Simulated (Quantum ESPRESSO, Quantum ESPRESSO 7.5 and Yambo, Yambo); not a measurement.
## Quasiparticle gap of TlBr (Pm-3m) in Yambo

Wanted: ground state, empty states, screening and self-energy for TlBr (Pm-3m).

Program: Quantum ESPRESSO 7.5 and Yambo 5.3.0. Level of theory: PBE and many-body steps on it, plane waves. Results are calculated unless marked as measured.

## Step 1: The starting structure

The structure is cubic, space group Pm-3m (No. 221). The conventional cell has a = 3.980 Å, b = 3.980 Å, c = 3.980 Å, α = 90.00°, β = 90.00°, γ = 90.00°. Nearest to Tl lie 8 Br at 3.45 Å. Nearest to Br lie 8 Tl at 3.45 Å. Farther neighbours and most contacts between anions are not listed.

Structure file:

```cif
data_structure
_symmetry_space_group_name_H-M 'Pm-3m'
_symmetry_Int_Tables_number 221
_cell_length_a 3.9800
_cell_length_b 3.9800
_cell_length_c 3.9800
_cell_angle_alpha 90.000
_cell_angle_beta 90.000
_cell_angle_gamma 90.000
_cell_volume 63.04
loop_
_atom_site_label
_atom_site_type_symbol
_atom_site_symmetry_multiplicity
_atom_site_Wyckoff_symbol
_atom_site_fract_x
_atom_site_fract_y
_atom_site_fract_z
_atom_site_occupancy
Tl1 Tl 1 a 0.00000 0.00000 0.00000 1
Br1 Br 1 b 0.50000 0.50000 0.50000 1
```

The cell and positions come from the Crystallography Open Database and are kept as given unless a step says otherwise. Spin-orbit coupling is left out unless a step names it.

## Step 2: Ground state

This step: Quantum ESPRESSO 7.5; DFT, PBE, plane waves, norm-conserving pseudopotentials.

The ground-state density comes first.

File pw.in:

```
&control
  calculation = 'scf'
  prefix = 'x'
  outdir = 'o'
  pseudo_dir = 'pseudo'
/
&system
  ibrav = 0
  nat = 2
  ntyp = 2
  ecutwfc = 76.0
  nbnd = 24
  force_symmorphic = .true.
/
&electrons
  conv_thr = 1e-10
  electron_maxstep = 80
  mixing_beta = 0.5
/
ATOMIC_SPECIES
  Tl 204.38 Tl.upf
  Br 79.904 Br.upf
CELL_PARAMETERS angstrom
  3.9800000000 0.0000000000 0.0000000000
  0.0000000000 3.9800000000 0.0000000000
  0.0000000000 0.0000000000 3.9800000000
ATOMIC_POSITIONS crystal
  Tl 0.0000000000 0.0000000000 0.0000000000
  Br 0.5000000000 0.5000000000 0.5000000000
K_POINTS automatic
  6 6 6 0 0 0
```

Started as:

```
> OMP_NUM_THREADS=1 mpirun -n 8 pw.x -nk 8 -in pw.in > pw.out
```

The log of the run:

```text
Program PWSCF v.7.5 starts

     This program is part of the open-source Quantum ESPRESSO suite
     for quantum simulation of materials; please cite
         "P. Giannozzi et al., J. Phys.:Condens. Matter 21 395502 (2009);
         "P. Giannozzi et al., J. Phys.:Condens. Matter 29 465901 (2017);
         "P. Giannozzi et al., J. Chem. Phys. 152 154105 (2020);
     in publications or presentations arising from this work. More details at
     Message from routine setup:
     using ibrav=0 with symmetry is DISCOURAGED, use correct ibrav instead

     G-vector sticks info

     bravais-lattice index     =            0
     lattice parameter (alat)  =       7.5211  a.u.
     unit-cell volume          =     425.4473 (a.u.)^3
     number of atoms/cell      =            2
     number of atomic types    =            2
     number of electrons       =        38.00
     number of Kohn-Sham states=           24
     kinetic-energy cutoff     =      76.0000  Ry
     charge density cutoff     =     304.0000  Ry
     scf convergence threshold =      1.0E-10
     mixing beta               =       0.5000
     number of iterations used =            8  plain     mixing
     Exchange-correlation= PBE
                           (   1   4   3   4   0   0   0)

     celldm(1)=   7.521110  celldm(2)=   0.000000  celldm(3)=   0.000000
     celldm(4)=   0.000000  celldm(5)=   0.000000  celldm(6)=   0.000000

     crystal axes: (cart. coord. in units of alat)
               a(1) = (   1.000000   0.000000   0.000000 )
               a(2) = (   0.000000   1.000000   0.000000 )
               a(3) = (   0.000000   0.000000   1.000000 )

     reciprocal axes: (cart. coord. in units 2 pi/alat)
               b(1) = (  1.000000  0.000000  0.000000 )
               b(2) = (  0.000000  1.000000  0.000000 )
               b(3) = (  0.000000  0.000000  1.000000 )
     Pseudo is Norm-conserving + core correction, Zval = 21.0
     Generated using ONCVPSP code by D. R. Hamann
     Using radial grid of 2026 points,  7 beta functions with:
     Pseudo is Norm-conserving + core correction, Zval = 17.0
     Generated using ONCVPSP code by D. R. Hamann
     Using radial grid of 1098 points,  6 beta functions with:
     Tl               21.00   204.38000     Tl( 1.00)
     Br               17.00    79.90400     Br( 1.00)

     48 Sym. Ops., with inversion, found

   Cartesian axes

     site n.     atom                  positions (alat units)
         1        Tl     tau(   1) = (   0.0000000   0.0000000   0.0000000  )
         2        Br     tau(   2) = (   0.5000000   0.5000000   0.5000000  )

     number of k points=    20
                       cart. coord. in units 2pi/alat
        k(    1) = (   0.0000000   0.0000000   0.0000000), wk =   0.0092593
        k(    2) = (   0.0000000   0.0000000   0.1666667), wk =   0.0555556
        k(    3) = (   0.0000000   0.0000000   0.3333333), wk =   0.0555556
        k(    4) = (   0.0000000   0.0000000  -0.5000000), wk =   0.0277778
        k(    5) = (   0.0000000   0.1666667   0.1666667), wk =   0.1111111
        k(    6) = (   0.0000000   0.1666667   0.3333333), wk =   0.2222222
        k(    7) = (   0.0000000   0.1666667  -0.5000000), wk =   0.1111111
        k(    8) = (   0.0000000   0.3333333   0.3333333), wk =   0.1111111
        k(    9) = (   0.0000000   0.3333333  -0.5000000), wk =   0.1111111
        k(   10) = (   0.0000000  -0.5000000  -0.5000000), wk =   0.0277778
     [... 8 further rows ...]
        k(   19) = (   0.3333333  -0.5000000  -0.5000000), wk =   0.0555556
        k(   20) = (  -0.5000000  -0.5000000  -0.5000000), wk =   0.0092593

     Dense  grid:    38089 G-vectors     FFT dimensions: (  45,  45,  45)

     Initial potential from superposition of free atoms

     starting charge      37.9950, renormalised to      38.0000
     Starting wfcs are   22 randomized atomic wfcs +    2 random wfcs

     per-process dynamical memory:    29.4 Mb

     Self-consistent Calculation

     iteration #  1     ecut=    76.00 Ry     beta= 0.50

     Threshold (ethr) on eigenvalues was too large:
     Diagonalizing with lowered threshold

     total energy              =    -652.97522500 Ry
     estimated scf accuracy    <       0.05541434 Ry

     iteration #  2     ecut=    76.00 Ry     beta= 0.50

     total energy              =    -652.98900771 Ry
     estimated scf accuracy    <       0.00389954 Ry

     iteration #  3     ecut=    76.00 Ry     beta= 0.50

     total energy              =    -652.98954197 Ry
     estimated scf accuracy    <       0.00048562 Ry

     iteration #  4     ecut=    76.00 Ry     beta= 0.50

     total energy              =    -652.98960030 Ry
     estimated scf accuracy    <       0.00001835 Ry

     iteration #  5     ecut=    76.00 Ry     beta= 0.50

     total energy              =    -652.98960397 Ry
     estimated scf accuracy    <       0.00000597 Ry

     iteration #  6     ecut=    76.00 Ry     beta= 0.50

     total energy              =    -652.98960468 Ry
     estimated scf accuracy    <       0.00000275 Ry

     iteration #  7     ecut=    76.00 Ry     beta= 0.50

     total energy              =    -652.98960528 Ry
     estimated scf accuracy    <       0.00000017 Ry

     iteration #  8     ecut=    76.00 Ry     beta= 0.50

     total energy              =    -652.98960531 Ry
     estimated scf accuracy    <          4.3E-10 Ry

     iteration #  9     ecut=    76.00 Ry     beta= 0.50

     End of self-consistent calculation

          k = 0.0000 0.0000 0.0000 (  4729 PWs)   bands (ev):

  -117.9295 -63.0348 -63.0348 -63.0348 -51.9405 -51.9405 -51.9405 -51.9401
   -51.9401  -6.2062  -2.5774  -2.5774  -2.4015  -2.4015  -2.4015   2.8811
     6.2296   6.2296   6.2296  14.5495  14.5495  14.7602  14.7602  14.7602

          k = 0.0000 0.0000 0.1667 (  4773 PWs)   bands (ev):

  -117.9295 -63.0349 -63.0348 -63.0348 -51.9405 -51.9405 -51.9405 -51.9401
   -51.9401  -6.1500  -2.5748  -2.5445  -2.4167  -2.4167  -2.4002   2.6523
     6.3442   6.3442   6.3873  12.7392  14.3884  14.3884  14.7214  16.0518

          k = 0.0000 0.0000 0.3333 (  4769 PWs)   bands (ev):

  -117.9295 -63.0351 -63.0348 -63.0348 -51.9405 -51.9405 -51.9405 -51.9401
   -51.9401  -6.0320  -2.5697  -2.4810  -2.4467  -2.4467  -2.3974   2.2095
     6.5925   6.5925   6.9390  10.5793  13.6595  13.6595  15.1843  18.3902

          k = 0.0000 0.0000-0.5000 (  4748 PWs)   bands (ev):

     [... further k-points ...]

     highest occupied, lowest unoccupied level (ev):     7.5293    9.3938

!    total energy              =    -652.98960531 Ry
     estimated scf accuracy    <          5.9E-11 Ry

     The total energy is the sum of the following terms:
     one-electron contribution =    -372.40857501 Ry
     hartree contribution      =     184.27711730 Ry
     xc contribution           =    -113.33962825 Ry
     ewald contribution        =    -351.51851935 Ry

     convergence has been achieved in   9 iterations

     XML data file, charge density, pseudopotentials, collected wavefunctions

=------------------------------------------------------------------------------=
   JOB DONE.
=------------------------------------------------------------------------------=
```

The job ended after 6.9 s (8 MPI ranks of Arm Neoverse V1, shared host; peak memory 0.56 GiB; 54 s of CPU time).

Numbers from this step:

* total energy: -8884.3762 eV
* gap: 1.865 eV
* k of the valence top: 0, 0, -0.5
* k of the conduction bottom: 0, 0, -0.5
* least direct gap: 1.865 eV

The gap is direct, at (0.000, 0.000, -0.500).

## Step 3: Bands along the symmetry lines

The cheap functional maps the bands first; the places of the edges decide which points the dearer methods must see.

File pw.in:

```
&control
  calculation = 'bands'
  prefix = 'x'
  outdir = 'o'
  pseudo_dir = 'pseudo'
/
&system
  ibrav = 0
  nat = 2
  ntyp = 2
  ecutwfc = 76.0
  nbnd = 25
  force_symmorphic = .true.
/
&electrons
  conv_thr = 1e-9
  electron_maxstep = 80
  diago_full_acc = .true.
  diago_thr_init = 5e-6
/
ATOMIC_SPECIES
  Tl 204.38 Tl.upf
  Br 79.904 Br.upf
CELL_PARAMETERS angstrom
  3.9800000000 0.0000000000 0.0000000000
  0.0000000000 3.9800000000 0.0000000000
  0.0000000000 0.0000000000 3.9800000000
ATOMIC_POSITIONS crystal
  Tl 0.0000000000 0.0000000000 0.0000000000
  Br 0.5000000000 0.5000000000 0.5000000000
K_POINTS crystal
  50
  0.00000000 0.00000000 0.00000000 1
  0.00000000 0.06250000 0.00000000 1
  0.00000000 0.12500000 0.00000000 1
  0.00000000 0.18750000 0.00000000 1
  0.00000000 0.25000000 0.00000000 1
  0.00000000 0.31250000 0.00000000 1
  0.00000000 0.37500000 0.00000000 1
  0.00000000 0.43750000 0.00000000 1
  0.00000000 0.50000000 0.00000000 1
  0.06250000 0.50000000 0.00000000 1
  0.12500000 0.50000000 0.00000000 1
  0.18750000 0.50000000 0.00000000 1
  0.25000000 0.50000000 0.00000000 1
  0.31250000 0.50000000 0.00000000 1
  0.37500000 0.50000000 0.00000000 1
  0.43750000 0.50000000 0.00000000 1
  0.50000000 0.50000000 0.00000000 1
  0.43750000 0.43750000 0.00000000 1
  0.37500000 0.37500000 0.00000000 1
  0.31250000 0.31250000 0.00000000 1
  0.25000000 0.25000000 0.00000000 1
  0.18750000 0.18750000 0.00000000 1
  0.12500000 0.12500000 0.00000000 1
  0.06250000 0.06250000 0.00000000 1
  0.00000000 0.00000000 0.00000000 1
  0.06250000 0.06250000 0.06250000 1
  0.12500000 0.12500000 0.12500000 1
  0.18750000 0.18750000 0.18750000 1
  0.25000000 0.25000000 0.25000000 1
  0.31250000 0.31250000 0.31250000 1
  0.37500000 0.37500000 0.37500000 1
  0.43750000 0.43750000 0.43750000 1
  0.50000000 0.50000000 0.50000000 1
  0.43750000 0.50000000 0.43750000 1
  0.37500000 0.50000000 0.37500000 1
  0.31250000 0.50000000 0.31250000 1
  0.25000000 0.50000000 0.25000000 1
  0.18750000 0.50000000 0.18750000 1
  0.12500000 0.50000000 0.12500000 1
  0.06250000 0.50000000 0.06250000 1
  0.00000000 0.50000000 0.00000000 1
  0.50000000 0.50000000 0.50000000 1
  0.50000000 0.50000000 0.43750000 1
  0.50000000 0.50000000 0.37500000 1
  0.50000000 0.50000000 0.31250000 1
  0.50000000 0.50000000 0.25000000 1
  0.50000000 0.50000000 0.18750000 1
  0.50000000 0.50000000 0.12500000 1
  0.50000000 0.50000000 0.06250000 1
  0.50000000 0.50000000 0.00000000 1
```

The log of the run:

```text
[banner, memory and clock lines left out]
Program PWSCF v.7.5 starts

     Atomic positions and unit cell read from directory:
     o/x.save/

     Message from routine setup:
     using ibrav=0 with symmetry is DISCOURAGED, use correct ibrav instead

     G-vector sticks info

     bravais-lattice index     =            0
     lattice parameter (alat)  =       7.5211  a.u.
     unit-cell volume          =     425.4473 (a.u.)^3
     number of atoms/cell      =            2
     number of atomic types    =            2
     number of electrons       =        38.00
     number of Kohn-Sham states=           25
     kinetic-energy cutoff     =      76.0000  Ry
     charge density cutoff     =     304.0000  Ry
     Exchange-correlation= PBE
                           (   1   4   3   4   0   0   0)

     celldm(1)=   7.521110  celldm(2)=   0.000000  celldm(3)=   0.000000
     celldm(4)=   0.000000  celldm(5)=   0.000000  celldm(6)=   0.000000

     crystal axes: (cart. coord. in units of alat)
               a(1) = (   1.000000   0.000000   0.000000 )
               a(2) = (   0.000000   1.000000   0.000000 )
               a(3) = (   0.000000   0.000000   1.000000 )

     reciprocal axes: (cart. coord. in units 2 pi/alat)
               b(1) = (  1.000000  0.000000  0.000000 )
               b(2) = (  0.000000  1.000000  0.000000 )
               b(3) = (  0.000000  0.000000  1.000000 )
     Pseudo is Norm-conserving + core correction, Zval = 21.0
     Generated using ONCVPSP code by D. R. Hamann
     Using radial grid of 2026 points,  7 beta functions with:
     Pseudo is Norm-conserving + core correction, Zval = 17.0
     Generated using ONCVPSP code by D. R. Hamann
     Using radial grid of 1098 points,  6 beta functions with:
     Tl               21.00   204.38000     Tl( 1.00)
     Br               17.00    79.90400     Br( 1.00)

     48 Sym. Ops., with inversion, found

   Cartesian axes

     site n.     atom                  positions (alat units)
         1        Tl     tau(   1) = (   0.0000000   0.0000000   0.0000000  )
         2        Br     tau(   2) = (   0.5000000   0.5000000   0.5000000  )

     number of k points=    50
                       cart. coord. in units 2pi/alat
        k(    1) = (   0.0000000   0.0000000   0.0000000), wk =   0.0400000
        k(    2) = (   0.0000000   0.0625000   0.0000000), wk =   0.0400000
        k(    3) = (   0.0000000   0.1250000   0.0000000), wk =   0.0400000
[...]
[... 38 further rows ...]
        k(   49) = (   0.5000000   0.5000000   0.0625000), wk =   0.0400000
        k(   50) = (   0.5000000   0.5000000   0.0000000), wk =   0.0400000

     Dense  grid:    38089 G-vectors     FFT dimensions: (  45,  45,  45)

     The potential is recalculated from file :
     o/x.save/charge-density

     Starting wfcs are   22 randomized atomic wfcs +    3 random wfcs

     Band Structure Calculation

     End of band structure calculation

          k = 0.0000 0.0000 0.0000 (  4729 PWs)   bands (ev):

  -117.9295 -63.0349 -63.0349 -63.0349 -51.9404 -51.9404 -51.9404 -51.9401
   -51.9401  -6.2062  -2.5775  -2.5775  -2.4015  -2.4015  -2.4015   2.8811
     6.2297   6.2297   6.2297  14.5495  14.5495  14.7602  14.7602  14.7602
    18.6878

          k = 0.0000 0.0625 0.0000 (  4773 PWs)   bands (ev):

[...]
18.9479

          k = 0.0000 0.1250 0.0000 (  4793 PWs)   bands (ev):

[...]
19.5717

[...]
k = 0.5000 0.5000 0.0625 (  4748 PWs)   bands (ev):

[...]
18.1731

          k = 0.5000 0.5000 0.0000 (  4780 PWs)   bands (ev):

[...]
-51.9400  -5.8570  -2.5048  -2.4448  -2.4448  -2.4054  -2.3498   3.7820
     4.6048   4.6048   6.8125  12.4037  12.4037  14.9207  15.2301  17.8770
    18.0509

     XML data file, pseudopotentials, collected wavefunctions
```

Elapsed: 4.2 s, on 8 MPI ranks; peak memory 0.5 GiB.

Numbers from this step:

```yaml
gap: 1.864 eV
k_of_the_valence_top: 0, 0.5, 0
k_of_the_conduction_bottom: 0, 0.5, 0
least_direct_gap: 1.864 eV
```

The gap is 1.864 eV, as in the run before at this level.

The electronic bands at the labelled points (eV, zero at the top of the highest filled band):

```
    point  band 16  band 17  band 18  band 19  band 20  band 21  band 22  band 23
        Γ    -4.65    -1.30    -1.30    -1.30     7.02     7.02     7.23     7.23
  halfway    -5.10    -1.06    -1.06    -0.92     4.08     6.49     6.49     7.40
        X    -5.53    -0.80    -0.80     0.00     1.86     5.77     5.77     8.02
  halfway    -5.00    -2.09    -1.12    -0.76     3.40     5.12     6.40     8.68
        M    -3.75    -2.92    -2.92    -0.72     4.87     4.87     7.39     7.70
  halfway    -4.98    -2.18    -0.92    -0.37     3.63     5.45     6.50     8.65
        Γ    -4.65    -1.30    -1.30    -1.30     7.02     7.02     7.23     7.23
  halfway    -4.73    -1.84    -1.84    -0.57     4.46     4.46     4.92     9.99
        R    -2.75    -1.92    -1.92    -1.92     2.15     2.15     2.15    12.81
  halfway    -4.47    -2.06    -1.43    -1.39     3.49     3.65     5.83     9.77
        X    -5.53    -0.80    -0.80     0.00     1.86     5.77     5.77     8.02
jump to R    -2.75    -1.92    -1.92    -1.92     2.15     2.15     2.15    12.81
  halfway    -3.34    -2.49    -2.49    -1.38     3.42     3.42     4.13     9.71
        M    -3.75    -2.92    -2.92    -0.72     4.87     4.87     7.39     7.70
```

The electronic bands as a text plot (rows in eV, shown from -8.0 to 7.2 only):

```
    6.9 |+++         +  +++   +++++                             +
    6.3 |+  +++    ++      +++ +++ +++               ++++      +
    5.6 | +    ++++         ++++                    +   ++
    5.0 |  +       +++++++++         ++++++           ++      + +
    4.4 |   +        +  ++    +         ++        ++ +       + +
    3.7 |                 ++++            +++    +  +         +
    3.1 |    +     ++                      ++    +++ +++    ++
    2.5 |     +   +                          +  ++      + ++
    1.8 |      +++                            ++         +
    1.2 |
    0.6 |
   -0.1 |      ****         **        **                **
   -0.7 |   ********************     *  **           *****     **
   -1.3 |****     * *     *   ********    *       ******    ***
   -2.0 |          ***      ***       ****************    **
   -2.6 |            ** ****                  ***         * *****
   -3.2 |              *                     *   *         ****
   -3.9 |             ****                 **     **           **
   -4.5 |**          *    *     *****   ***         *
   -5.1 |  ****   ***      *****     ***             ***
   -5.8 |      ***                                      **
   -6.4 |
   -7.0 |
   -7.7 |
         Γ      X      M          Γ            R        X|R     M
```

(Part 1 of 3 ends here.)

[Paths, hosts, dates, memory and timing lines, banners, echoed tables and standing remarks are left out of the program output.]

[Logs are printed without paths, hosts, clocks, repeated set-up lines and the standing remarks that a program may print on its own settings, such as how far it seeks lower states.]

[Runs of the session that timed out or met a known fault of the program may be left out.]

[Hosts, paths, dates, database ids (printed as entryN), source tags and the programs' standing remarks are cut or masked in the printed files.]
